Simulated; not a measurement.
## λ, α²F and ρ(T) of CeCu2Ge2 (I4/mmm)

Wanted: the electron–phonon coupling λ, α²F(ω) and the phonon-limited resistivity of CeCu2Ge2 (I4/mmm), on meshes from cheap to dear.

Program: an electronic-structure code. Level of theory: DFT PBEsol, scalar-relativistic, plane waves, PAW, the trivalent lanthanide norm-conserving with 4f in the core; PAW set nc+soft_1. Results are calculated unless marked as measured.

Experimental background.

For CeCu2Ge2 (bulk), “Growth and Properties of Heavy Fermion CeCu2Ge2 and CeFe2Ge2 thin films” (2011, arxiv:1103.5813) quotes earlier work: Sommerfeld coefficient γ (electronic specific heat coefficient) 220 mJ/(mol K²).

Report form: the programs' logs are mostly left out.

### Step 1. Starting point

Symmetry: I4/mmm, No. 139, tetragonal system. Conventional cell: a = 4.157 Å, b = 4.157 Å, c = 10.125 Å, α = 90.00°, β = 90.00°, γ = 90.00°. Ce has 8 Ge at 3.20 Å and 8 Cu at 3.28 Å nearest. Nearest to Cu lie 4 Ge at 2.44 Å and 4 Cu at 2.94 Å and 4 Ce at 3.28 Å. Nearest to Ge lie 4 Cu at 2.44 Å and 1 Ge at 2.51 Å and 4 Ce at 3.20 Å. Farther neighbours are not listed.

Structure file:

```cif
data_structure
_symmetry_space_group_name_H-M 'I4/mmm'
_symmetry_Int_Tables_number 139
_cell_length_a 4.1567
_cell_length_b 4.1567
_cell_length_c 10.1255
_cell_angle_alpha 90.000
_cell_angle_beta 90.000
_cell_angle_gamma 90.000
_cell_volume 174.95
loop_
_atom_site_label
_atom_site_type_symbol
_atom_site_symmetry_multiplicity
_atom_site_Wyckoff_symbol
_atom_site_fract_x
_atom_site_fract_y
_atom_site_fract_z
_atom_site_occupancy
Ce1 Ce 2 a 0.00000 0.00000 0.00000 1
Cu1 Cu 4 d 0.50000 0.00000 0.25000 1
Ge1 Ge 4 e 0.50000 0.50000 0.12375 1
```

### Step 2. Relaxation

The structure is brought to rest under this functional.

The input, input.yaml:

```yaml
crystal:
  lattice:
    - [-2.0783710154, 2.0783710154, 5.0627284256]
    - [2.0783710154, -2.0783710154, 5.0627284256]
    - [2.0783710154, 2.0783710154, -5.0627284256]
  atoms:
    - { symbol: Ce, position: [0.0, 0.0, 0.0] }
    - { symbol: Cu, position: [0.25, 0.75, 0.5] }
    - { symbol: Cu, position: [0.75, 0.25, 0.5] }
    - { symbol: Ge, position: [0.62375377, 0.62375377, 0.0] }
    - { symbol: Ge, position: [0.37624623, 0.37624623, 0.0] }
kpoints:
  mp_grid: { grid: [8, 8, 8] }
hamiltonian:
  xc: pbesol
  pseudopotentials:
    kind: paw
    paw:
      Ce: "pseudopotentials/pbe/nc/lanthanide_3plus/Ce.nc.paw"
      folder: soft_1
    xc_functional: pbe
scf:
  occupations: { method: gaussian, width: 0.1 }
output:
  forces: true
  stress: true
  eigenvalues: true
relax:
  adjacent_minimum: "off"
  f_tol: 0.005
  max_steps: 80
  cell: { stress_tol: 0.05 }
```

Started as:

```sh
> dft run input.yaml --threads 8 --pin off --max-ram 20480MiB --backend cpu --events-out ev --progress --plain --runs-dir out
```

The job ended after 25 s (8 threads of Arm Neoverse V2, shared host; peak memory 0.92 GiB).

The files freeze the 4f shell of Ce into the core, so its moment is left out.

Step by step:

| step | energy less that of the first step (eV) | largest force component (eV/Å) | pressure (GPa) | volume (Å³) |
| --- | --- | --- | --- | --- |
| 1 | 0.0000 | 0.2307 | -0.63 | 87.48 |
| 2 | -0.0047 | 0.1141 | -0.29 | 87.23 |
| 3 | -0.0060 | 0.0137 | -0.03 | 87.07 |
| 4 | -0.0061 | 0.0020 | 0.04 | 87.00 |
| 5* | -0.0061 | 0.0020 | 0.04 | 87.00 |
| 6 | -0.0061 | 0.0002 | -0.01 | 87.05 |
| 7* | -0.0061 | 0.0002 | -0.01 | 87.05 |

Relaxation steps marked * repeat the geometry before them on a plane-wave basis chosen anew for their cell, so energy and pressure can jump there.

Forces are held to the 16 operations that the run works with; a distortion that breaks them can't arise in this run.

| conventional cell, symmetrised | before | after | change |
| --- | --- | --- | --- |
| a (Å) | 4.157 | 4.162 | +0.1 % |
| b (Å) | 4.157 | 4.162 | +0.1 % |
| c (Å) | 10.125 | 10.048 | -0.8 % |
| volume (Å³/atom) | 17.50 | 17.41 | -0.5 % |

The atoms that moved most (Å, as changes of fractional coordinates times the final cell):

| atom | dx | dy | dz | length |
| --- | --- | --- | --- | --- |
| Ge4 | 0.000 | 0.000 | 0.021 | 0.021 |
| Ge5 | 0.000 | 0.000 | -0.021 | 0.021 |

The relaxed structure:

```xyz
5
Lattice="-2.0812 2.0812 5.0242 2.0812 -2.0812 5.0242 2.0812 2.0812 -5.0242" Properties=species:S:1:pos:R:3 pbc="T T T"
Ce    0.0000    0.0000    0.0000
Cu    2.0812    0.0000    2.5121
Cu    0.0000    2.0812    2.5121
Ge    0.0000    0.0000    6.2885
Ge    0.0000    0.0000    3.7599
```

Numbers from this step:

| Item | Value |
| --- | --- |
| pressure | -0.009054 GPa |
| volume per atom | 17.41 Å³/atom |
| metallic on mesh | yes |
| gap on the k-mesh | 0 eV |

The largest force is now 2.3e-4 eV/Å and the largest stress component 0.011 GPa.

### Step 3. Relaxing tightly for phonons

Phonons are second derivatives about the minimum, so the remaining forces must be small: the thresholds are tightened.

input.yaml, the sections that differ from step 2:

```yaml
crystal:
  lattice:
    - [-2.0811925406, 2.0811925406, 5.0241810719]
    - [2.0811925406, -2.0811925406, 5.0241810719]
    - [2.0811925406, 2.0811925406, -5.0241810719]
  atoms:
    - { symbol: Ce, position: [0.0, 0.0, 0.0] }
    - { symbol: Cu, position: [0.25, 0.75, 0.5] }
    - { symbol: Cu, position: [0.75, 0.25, 0.5] }
    - { symbol: Ge, position: [0.6258211095, 0.6258211095, 0.0] }
    - { symbol: Ge, position: [0.3741788905, 0.3741788905, 0.0] }
kpoints:
  mp_grid: { grid: [10, 10, 10] }
scf:
  occupations: { method: methfessel_paxton, width: 0.2 }
relax:
  adjacent_minimum: "off"
  f_tol: 0.001
  max_steps: 60
  cell: { stress_tol: 0.01 }
# hamiltonian, output: as in step 2
```

Wall time 29 s (8 threads); peak memory 1.1 GiB.

Step by step:

| step | energy less that of the first step (eV) | largest force component (eV/Å) | pressure (GPa) | volume (Å³) |
| --- | --- | --- | --- | --- |
| 1 | 0.0000 | 0.0713 | -0.01 | 87.05 |
| 2 | -0.0019 | 0.0354 | 0.14 | 86.90 |
| 3 | -0.0022 | 0.0039 | -0.03 | 87.01 |
| 4 | -0.0022 | 0.0005 | 0.00 | 86.98 |
| 5 | -0.0022 | 0.0005 | 0.00 | 86.98 |

The log counts 1 steps on a newly chosen plane-wave basis, not all of them marked here; energy and pressure can jump at such steps.

| conventional cell, symmetrised | before | after | change |
| --- | --- | --- | --- |
| a (Å) | 4.162 | 4.146 | -0.4 % |
| b (Å) | 4.162 | 4.146 | -0.4 % |
| c (Å) | 10.048 | 10.120 | +0.7 % |
| volume (Å³/atom) | 17.41 | 17.40 | -0.1 % |

The atoms that moved most (Å, as changes of fractional coordinates times the final cell):

| atom | dx | dy | dz | length |
| --- | --- | --- | --- | --- |
| Ge4 | 0.000 | 0.000 | -0.011 | 0.011 |
| Ge5 | 0.000 | 0.000 | 0.011 | 0.011 |

The relaxed structure:

```xyz
5
Lattice="-2.0731 2.0731 5.0599 2.0731 -2.0731 5.0599 2.0731 2.0731 -5.0599" Properties=species:S:1:pos:R:3 pbc="T T T"
Ce    0.0000    0.0000    0.0000
Cu    2.0731    0.0000    2.5300
Cu    0.0000    2.0731    2.5300
Ge    0.0000    0.0000    6.3225
Ge    0.0000    0.0000    3.7974
```

Numbers from this step:

```yaml
pressure: 0.004756 GPa
volume_per_atom: 17.40 Å³/atom
```

The largest force is now 5.1e-4 eV/Å and the largest stress component 0.0068 GPa, small enough for phonons.

### Step 4. Phonons by linear response: q 2×2×2, k 6×6×6

Couplings are defined for a stable lattice alone, so phonons come first.

The input, input.yaml:

```yaml
crystal:
  lattice:
    - [-2.0730779962, 2.0730779962, 5.0599438168]
    - [2.0730779962, -2.0730779962, 5.0599438168]
    - [2.0730779962, 2.0730779962, -5.0599438168]
  atoms:
    - { symbol: Ce, position: [0.0, 0.0, 0.0] }
    - { symbol: Cu, position: [0.25, 0.75, 0.5] }
    - { symbol: Cu, position: [0.75, 0.25, 0.5] }
    - { symbol: Ge, position: [0.624755975, 0.624755975, 0.0] }
    - { symbol: Ge, position: [0.375244025, 0.375244025, 0.0] }
kpoints:
  mp_grid: { grid: [6, 6, 6] }
hamiltonian:
  xc: pbesol
  pseudopotentials:
    kind: paw
    paw:
      Ce: "pseudopotentials/pbe/nc/lanthanide_3plus/Ce.nc.paw"
      folder: soft_1
    xc_functional: pbe
scf:
  occupations: { method: methfessel_paxton, width: 0.2 }
output:
  eigenvalues: true
phonons:
  method: dfpt
  qmesh: [2, 2, 2]
  temperatures: { t_max: 1000, t_step: 50 }
  qpath:
    path:
      - [[0.0, 0.0, 0.0], [0.0, 0.0, 0.5], [0.25, 0.25, 0.25], [0.0, 0.5, 0.0], [0.0, 0.0, 0.0], [0.5, 0.5, -0.5], [0.29196429, 0.70803571, -0.29196429]]
      - [[-0.29196429, 0.29196429, 0.29196429], [0.0, 0.0, 0.0]]
      - [[0.0, 0.0, 0.5], [-0.08392858, 0.08392858, 0.5]]
      - [[0.5, 0.5, -0.08392858], [0.5, 0.5, -0.5]]
    npoints: 10
```

Wall time 3.8 min (8 threads); peak memory 2 GiB.

Numbers from this step:

```
zero point energy                                                              : 0.1410 eV/cell
share of imaginary modes in the plain interpolation between solved wavevectors : 0
highest frequency, solved or plainly interpolated                              : 248.2 cm⁻¹
Debye temperature (second moment)                                              : 302 K
```

Solved on the 2×2×2 mesh alone; all other wavevectors are interpolated. The phonon branches at the labelled points (cm⁻¹):

| point | branch 1 | branch 2 | branch 3 | branch 4 | branch 12 | branch 13 | branch 14 | branch 15 |
| --- | --- | --- | --- | --- | --- | --- | --- | --- |
| Γ | 0 | 0 | 0 | 59 | 214 | 227 | 227 | 240 |
| halfway | 61 | 71 | 84 | 107 | 218 | 218 | 225 | 244 |
| X | 61 | 100 | 114 | 114 | 207 | 213 | 220 | 248 |
| halfway | 64 | 102 | 104 | 112 | 207 | 214 | 219 | 248 |
| P | 67 | 97 | 107 | 107 | 206 | 217 | 217 | 248 |
| halfway | 70 | 83 | 97 | 106 | 212 | 217 | 218 | 245 |
| N | 64 | 78 | 84 | 94 | 211 | 218 | 220 | 239 |
| halfway | 52 | 52 | 62 | 92 | 215 | 224 | 225 | 240 |
| Γ | 0 | 0 | 0 | 59 | 214 | 227 | 227 | 240 |
| halfway | 37 | 37 | 69 | 69 | 213 | 228 | 228 | 237 |
| M | 49 | 49 | 86 | 86 | 213 | 229 | 229 | 233 |
| halfway | 61 | 76 | 81 | 81 | 214 | 222 | 227 | 236 |
| S | 72 | 74 | 81 | 107 | 211 | 217 | 222 | 238 |
| jump to S0 | 72 | 74 | 81 | 107 | 211 | 217 | 222 | 238 |
| halfway | 54 | 60 | 61 | 98 | 216 | 223 | 223 | 240 |
| Γ | 0 | 0 | 0 | 59 | 214 | 227 | 227 | 240 |
| jump to X | 61 | 100 | 114 | 114 | 207 | 213 | 220 | 248 |
| halfway | 62 | 99 | 114 | 114 | 208 | 213 | 220 | 248 |
| R | 62 | 96 | 113 | 114 | 211 | 213 | 218 | 247 |
| jump to G | 62 | 96 | 113 | 114 | 211 | 213 | 218 | 247 |
| halfway | 64 | 81 | 90 | 100 | 215 | 218 | 224 | 239 |
| M | 49 | 49 | 86 | 86 | 213 | 229 | 229 | 233 |

Among the solved wavevectors the lowest mode, translations apart, is 48.6 cm⁻¹, so these are real on this k mesh.

### Step 5. Electron–phonon run: q 2×2×2, k 6×6×6, scattering 8×8×8

A first run on coarse meshes.

Edit input.yaml of step 4 so:

```diff
@@ -36 +36,6 @@
     npoints: 10
+  electrical_resistivity:
+    mesh: [8, 8, 8]
+    temperatures: [20.0, 50.0, 80.0, 100.0, 150.0, 200.0, 273.0, 300.0, 400.0, 500.0, 600.0, 800.0]
+  superconductivity: { mesh: [8, 8, 8], eliashberg_equations: false }
+  electron_occupations: "off"
```

Run time: 5.4 min. Hardware: 8 threads; peak memory 2 GiB.

This step gave:

| Property | Result |
| --- | --- |
| resistivity at 300 K | 13.82 μΩ cm, mean of the axes |
| coupling constant λ | 0.2776 |
| density of states at the Fermi level | 0.6467 states/eV a spin and cell |
| log mean phonon energy ħω_log | 13.57 meV |
| transport coupling constant λ_tr | 0.2883, 0.2883, 0.2813 (xx, yy, zz) |
| Drude plasma energy | 5.042, 5.042, 4.974 eV (xx, yy, zz) |
| resistivity times mean free path | 16.53, 16.53, 15.77 × 10⁻¹⁶ Ω m² (xx, yy, zz) |
| second-moment phonon energy ħω₂ | 17.03 meV |

The Eliashberg function α²F has structure finer than the step of the table below, so its rows give means over 1 meV, whole bins alone (the curve runs from 0.12 to 30.6 meV). Peaks (meV: height): α²F 8.3: 0.283, 14.8: 0.147, 16.2: 0.164, 18.9: 0.153, 26.3: 0.393, 27.0: 0.294, 29.7: 0.228; α²F tr 8.3: 0.319, 14.1: 0.161, 14.8: 0.168, 18.9: 0.141, 26.3: 0.374, 27.0: 0.319, 29.7: 0.182.

Eliashberg function α²F against phonon energy; means over each step:

| phonon energy (meV) | α²F | α²F tr |
| --- | --- | --- |
| 1 | 0 | 0 |
| 2 | 1.3e-4 | 5.8e-5 |
| 3 | 8.4e-4 | 4.4e-4 |
| 4 | 0.00289 | 0.00180 |
| 5 | 0.00660 | 0.00496 |
| 6 | 0.0171 | 0.0152 |
| 7 | 0.0419 | 0.0416 |
| 8 | 0.173 | 0.194 |
| 9 | 0.0935 | 0.0920 |
| 10 | 0.0767 | 0.0797 |
| 11 | 0.0614 | 0.0731 |
| 12 | 0.0639 | 0.0711 |
| 13 | 0.0738 | 0.0791 |
| 14 | 0.104 | 0.120 |
| 15 | 0.121 | 0.133 |
| 16 | 0.142 | 0.127 |
| 17 | 0.0913 | 0.0901 |
| 18 | 0.0535 | 0.0551 |
| 19 | 0.0829 | 0.0771 |
| 20 | 0.00171 | 0.00162 |
| 21 | 0.00322 | 0.00288 |
| 22 | 0.0127 | 0.0123 |
| 23 | 0.0280 | 0.0268 |
| 24 | 0.0744 | 0.0737 |
| 25 | 0.0377 | 0.0415 |
| 26 | 0.234 | 0.233 |
| 27 | 0.230 | 0.238 |
| 28 | 0.115 | 0.109 |
| 29 | 0.0353 | 0.0313 |
| 30 | 0.136 | 0.128 |

By its own test the run is not converged in the mesh. λ = 0.278 and 13.8 μΩ cm at 300 K. The run's own test puts 49 % between its two finest meshes on the component of the resistivity at 300 K that moves most, so it is not converged. By the run's own test λ moves by 13 % between its two finest scattering meshes.

### Step 6. Resistivity: q 2×2×2, k 8×8×8, scattering 12×12×12

The next rung changes the k mesh of the density and its response; the scattering mesh, which samples the Fermi surface; the phonon self-energy between the q points, now taken in.

Edit input.yaml of step 5 so:

```diff
@@ -12,3 +12,3 @@
 kpoints:
-  mp_grid: { grid: [6, 6, 6] }
+  mp_grid: { grid: [8, 8, 8] }
 hamiltonian:
@@ -37,5 +37,4 @@
   electrical_resistivity:
-    mesh: [8, 8, 8]
+    mesh: [12, 12, 12]
     temperatures: [20.0, 50.0, 80.0, 100.0, 150.0, 200.0, 273.0, 300.0, 400.0, 500.0, 600.0, 800.0]
-  superconductivity: { mesh: [8, 8, 8], eliashberg_equations: false }
-  electron_occupations: "off"
+  superconductivity: { mesh: [12, 12, 12] }
```

It took 15 min on 8 threads; peak memory 5.4 GiB.

Numbers from this step:

- zero point energy: 0.1397 eV/cell
- highest frequency, solved or plainly interpolated: 246.5 cm⁻¹
- Debye temperature (second moment): 299 K
- resistivity at 300 K: 12.87 μΩ cm, mean of the axes
- coupling constant λ: 0.2907
- density of states at the Fermi level: 0.644 states/eV a spin and cell
- log mean phonon energy ħω_log: 13.2 meV
- transport coupling constant λ_tr: 0.303, 0.303, 0.2929 (xx, yy, zz)
- Drude plasma energy: 5.076, 5.076, 5.351 eV (xx, yy, zz)
- resistivity times mean free path: 16.61, 16.61, 14.21 × 10⁻¹⁶ Ω m² (xx, yy, zz)
- second-moment phonon energy ħω₂: 16.65 meV

By its own test the run is not converged in the mesh. λ = 0.291 and 12.9 μΩ cm at 300 K, against 0.278 and 13.8 in the run with q 2×2×2, k 6×6×6, scattering 8×8×8 (+4.7 % and -6.9 %). The run's own test puts 16 % between its two finest meshes on the component of the resistivity at 300 K that moves most, more than that change.

### Step 7. Electron–phonon run: scattering mesh 20×20×20

The next rung changes the scattering mesh, which samples the Fermi surface.

Edit input.yaml of step 6 so:

```diff
@@ -37,4 +37,4 @@
   electrical_resistivity:
-    mesh: [12, 12, 12]
+    mesh: [20, 20, 20]
     temperatures: [20.0, 50.0, 80.0, 100.0, 150.0, 200.0, 273.0, 300.0, 400.0, 500.0, 600.0, 800.0]
-  superconductivity: { mesh: [12, 12, 12] }
+  superconductivity: { mesh: [20, 20, 20] }
```

The job ended after 18 min (8 threads; peak memory 5.4 GiB).

This step gave:

```yaml
resistivity_at_300_k: 12.65 μΩ cm, mean of the axes
coupling_constant_lambda: 0.2915
density_of_states_at_the_fermi_level: 0.6459 states/eV a spin and cell
log_mean_phonon_energy_omega_log: 13.23 meV
transport_coupling_constant_lambda_tr: 0.3034, 0.3034, 0.2948 (xx, yy, zz)
drude_plasma_energy: 5.126, 5.126, 5.396 eV (xx, yy, zz)
resistivity_times_mean_free_path: 16.49, 16.49, 13.98 × 10⁻¹⁶ Ω m² (xx, yy, zz)
second_moment_phonon_energy_omega: 16.70 meV
```

(Continued in part 2 of 2.)

[Logs are printed without paths, hosts, clocks, repeated set-up lines and the standing remarks that a program may print on its own settings, such as how far it seeks lower states.]

[Hosts, paths, dates, database ids (printed as entryN), source tags and the programs' standing remarks are cut or masked in the printed files.]
